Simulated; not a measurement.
# Charge state +1 of V_F in YOF (R-3m), part 2 of 2

Aim: the structure, spin and electronic states of V_F in YOF (R-3m) with charge +1. The model is a cell of 108 host atoms with 1 F taken out.

Plane-wave PAW DFT, PBEsol, PBE0 form with 0.288 exact exchange and HSE06 form with 0.3 exact exchange; relaxation and single points of a defect supercell at fixed charge in a uniform background.

So far. Step 3 (Levels and charges at this geometry): Under PBEsol at the first k-point of a 2×2×2 shifted mesh, the highest filled state is spread over 24 of 107 atoms, and the lowest empty one, 5.00 eV above it, is spread over 43 of 107 atoms.

## (4) Levels and charges at this geometry, PBE0 form with 0.288 exact exchange

Level of this step: plane-wave PAW DFT, PBE0 form with 0.288 exact exchange; single point of a supercell at fixed charge in a uniform background.

Exact exchange opens the gap and lessens the self-interaction that spreads bound carriers; this run is a single point, since a relaxation would cost many times more. This run also reports how far each state near the gap is spread.

The sampling is now the zone centre alone.

The input, qp1.hyb/input.yaml:

```yaml
crystal:
  checkpoint: "../qp1.relax.run"
  host: checkpoint
total_charge: 1
basis:
  ecutwfc: 420
  xc_grid: 2
hamiltonian:
  xc: { preset: pbe0, exx: 0.288 }
kpoints:
  mp_grid: { grid: [1, 1, 1] }
scf:
  occupations: { method: fixed }
  max_iter: 80
output:
  forces: true
  charged_corrections:
    epsilon: [3.56, 3.56, 3.3]
    static_epsilon: [13.89, 13.89, 13.36]
    defect_position: [0.623159, 0.289826, 0.695783]
  eigenvalues: true
  eigenstates: { localisation: true }
checkpoint:
  read: "../qp1.relax.run"
  write: "../qp1.hyb.run"
  compress: false
  write_wavefunctions: false
  write_every: 100000
```

Run with:

```
> dft run input.yaml --threads 32 --pin off --max-ram 131891MiB --backend cuda --events-out ev --progress --plain --runs-dir out
```

Numbers of over 12 decimals in the logs are rounded to 6 here.

Log:

```text
[...]
Warning: checkpoint.read: hamiltonian.xc differs: saved pbesol, current {"exchange":"pbe","correlation":"pbe","exx":{"coeff":0.288,"omega":null}}; the SCF iterates under this deck's functional from the saved state
[...]
davidson cushion auto → on  (no smearing: the cushion is to keep the highest requested band from converging to the state above it; pin scf.eigensolver.cushion to override)
[...]
GPU FFT provider: cuFFT
GPU libraries: cuBLAS 13.8.1, cuFFT 12.4.0, cuSOLVER 12.3.2
[...]
Crystal: 107 atoms, lattice volume = 1413.913 Å³
Basis set: ecut = 420 eV, 27563 PW (Γ), exchange–correlation on 160×160×180 points (8 copies of the dense FFT grid, shifted against one another)
Bands: 535, of which v1, the nominal top of the filled ones, is band 428 counted from 1 (427 counted from 0)
Symmetry: 1 space group operations
[...]
k-points: 1
[...]
GPU buffer pool allocated for 576000 grid points (all kernels)
[...]
SCF 3 converged in 7 iterations: F = -187607.287693 eV  dr2 = 6.12e-9
[...]
hybrid outer 2: dexx = +3.205e-5 eV, tail = 2.65e-7 eV, Δε = 4.71e-3 eV (about 8.81e-5 eV left of the loop's levels), ΔF = 2.25e-2 eV/Å (tail 1.95e-3)
[...]
SCF 4 converged in 2 iterations: F = -187607.287697 eV  dr2 = 5.80e-9
[...]
hybrid SCF converged: 3 outer / 15 inner (+4 warm-up), last move |dexx| = 7.42e-9 eV, tail = 1.25e-8 eV
Stability not checked: this state was not tested for a lower state beside it, because the functional holds exact exchange (a hybrid, or Hartree-Fock), whose exchange loop this test does not read (fock_operator; see scf.lower_state_search)
Free energy (F): -187607.287697 eV
[...]
Internal energy: -187607.287697 eV  (E = F + TS)
E sigma→0 (E₀):  -187607.287697 eV
Fermi energy:    6.486346 eV
[...]
--- Forces (eV/Å), atoms counted from 1 ---
  atom   1  Y      0.00422492     0.00129157     0.02547184
  atom   2  Y     -0.00572391    -0.00288271    -0.03258518
  [... 4 atoms left out ...]
  [... 101 more lines of this table ...]
  max |Σ_I F_I| component: 3.57e-5 eV/Å
[...]
--- Band table (eV) ---
[...]
```

It took 9.1 s on 1 × NVIDIA GB200 with 32 threads of Arm Neoverse V2, shared host; peak memory 2.5 GiB; 34 s of CPU time.

Under PBE0 form with 0.288 exact exchange at the zone centre alone the largest force component on this structure is 0.05 eV/Å.

Under PBE0 form with 0.288 exact exchange at the zone centre alone, the highest filled state is spread over 22 of 107 atoms, and the lowest empty one, 7.64 eV above it, is spread over 29 of 107 atoms.

## (5) Single point, HSE06 form with 0.3 exact exchange

Exact exchange opens the gap and lessens the self-interaction that spreads bound carriers; this run is a single point, since a relaxation would cost many times more.

qp1.hyb2/input.yaml, as its differences from qp1.hyb/input.yaml of step 4:

```diff
@@ -8,3 +8,3 @@
 hamiltonian:
-  xc: { preset: pbe0, exx: 0.288 }
+  xc: { preset: hse06, exx: 0.3 }
 kpoints:
@@ -21,6 +21,5 @@
   eigenvalues: true
-  eigenstates: { localisation: true }
 checkpoint:
   read: "../qp1.relax.run"
-  write: "../qp1.hyb.run"
+  write: "../qp1.hyb2.run"
   compress: false
```

Log:

```text
[...]
exact exchange: scf.exx.singularity resolves to wigner_seitz, which cuts the screened interaction at the faces of the exchange supercell's Wigner-Seitz cell, so that each pair interacts once, at the shortest of its separations (the periodic images that this [...]
[...]
GPU FFT provider: cuFFT
GPU libraries: cuBLAS 13.8.1, cuFFT 12.4.0, cuSOLVER 12.3.2
[...]
Crystal: 107 atoms, lattice volume = 1413.913 Å³
Basis set: ecut = 420 eV, 27563 PW (Γ), exchange–correlation on 160×160×180 points (8 copies of the dense FFT grid, shifted against one another)
Bands: 535, of which v1, the nominal top of the filled ones, is band 428 counted from 1 (427 counted from 0)
Symmetry: 1 space group operations
[...]
k-points: 1
[...]
GPU buffer pool allocated for 576000 grid points (all kernels)
[...]
SCF iter   4: F=-187510.401734 eV  HF=-187510.401725 eV  |Δ(HF+E_count)|=   2.14e-3  Δρ=5.96e-4  dr2=2.27e-3  Hψ=1339
[...]
SCF 2 stopped early in 6 iterations: F = -187612.525913 eV  dr2 = 9.55e-5
[...]
hybrid outer 1: dexx = +7.244e-1 eV, tail = 8.59e-4 eV
SCF iter   1: F=—  HF=-187612.524846 eV  |Δ(HF+E_count)|=         —  Δρ=1.22e-4  dr2=1.77e-4  Hψ=1413
[...]
SCF iter   7: F=-187612.524812 eV  HF=-187612.524812 eV  |Δ(HF+E_count)|=   1.66e-8  Δρ=3.55e-7  dr2=2.74e-9 sched 5.92e-12)  Hψ=1257
SCF 3 converged in 7 iterations: F = -187612.524812 eV  dr2 = 2.74e-9
[...]
SCF 4 converged in 2 iterations: F = -187612.524815 eV  dr2 = 4.11e-9
[...]
Free energy (F): -187612.524815 eV
[...]
Internal energy: -187612.524815 eV  (E = F + TS)
E sigma→0 (E₀):  -187612.524815 eV
Fermi energy:    6.888568 eV
[...]
--- Forces (eV/Å), atoms counted from 1 ---
  atom   1  Y      0.00356717     0.00116988     0.00179827
  atom   2  Y     -0.00709427    -0.00397047    -0.00841251
  [... 4 atoms left out ...]
  [... 101 more lines of this table ...]
  max |Σ_I F_I| component: 3.81e-5 eV/Å
[...]
--- Band table (eV) ---
[...]
```

The job ended after 7.8 s (1 × NVIDIA GB200 with 32 threads; peak memory 2.6 GiB).

Under HSE06 form with 0.3 exact exchange at the zone centre alone the largest force component on this structure is 0.04 eV/Å. Filled and empty levels lie 6.85 eV apart, against 4.84 eV under PBEsol at the same k-points.

## (6) Outcome

```yaml
charge: +1
total_moment: none, the run has no spin polarisation
energy_gained_in_the_first_finished_relaxation_of_this_state_as_set_up: 4.93 eV, from the randomly displaced start
largest_displacement_from_the_ideal_sites_pbesol: 0.34 Å
atoms_nearest_to_the_centre_pbesol: F 2.25, F 2.25, F 2.25, Y 2.53, Y 2.54, Y 2.54, Y 2.56 Å
highest_filled_state_at_the_first_k_point_pbesol_2x2x2_shifted_mesh: spread over 24 of 107 atoms
lowest_empty_state_at_the_first_k_point_pbesol_2x2x2_shifted_mesh: 5.00 eV above it, spread over 43 of 107 atoms
highest_filled_state_at_the_first_k_point_pbe0_form_with_0p288_exact_exchange_zone_centre_alone: spread over 22 of 107 atoms
lowest_empty_state_at_the_first_k_point_pbe0_form_with_0p288_exact_exchange_zone_centre_alone: 7.64 eV above it, spread over 29 of 107 atoms
```

What this shows: At charge +1 the cell relaxes by 4.93 eV from its start (a figure that depends in part on that start) in its first finished relaxation; after the last one (PBEsol) atoms stand up to 0.34 Å from the ideal sites; at the first k-point (PBEsol, 2×2×2 shifted mesh) the highest filled state is spread over 24 of 107 atoms and the lowest empty one lies 5.00 eV above it. The energy fell by 4.934 eV from the randomly displaced start; against the sites as typed, F95 ends farthest off, by 0.34 Å, once the mean shift is taken out. What this leaves open (PBEsol results): PBEsol makes the gap too small and tends to spread out bound carriers.

[Logs are printed without paths, hosts, clocks, repeated set-up lines and the standing remarks that a program may print on its own settings, such as how far it seeks lower states.]

[Hosts, paths, dates, database ids (printed as entryN), source tags and the programs' standing remarks are cut or masked in the printed files.]

[A defect's name tells the site on which it was built; relaxed atoms can leave that site.]

[For some hosts the program warned that the k-mesh of the response run may be too coarse for force constants and the static dielectric constant; such warnings are not shown here.]
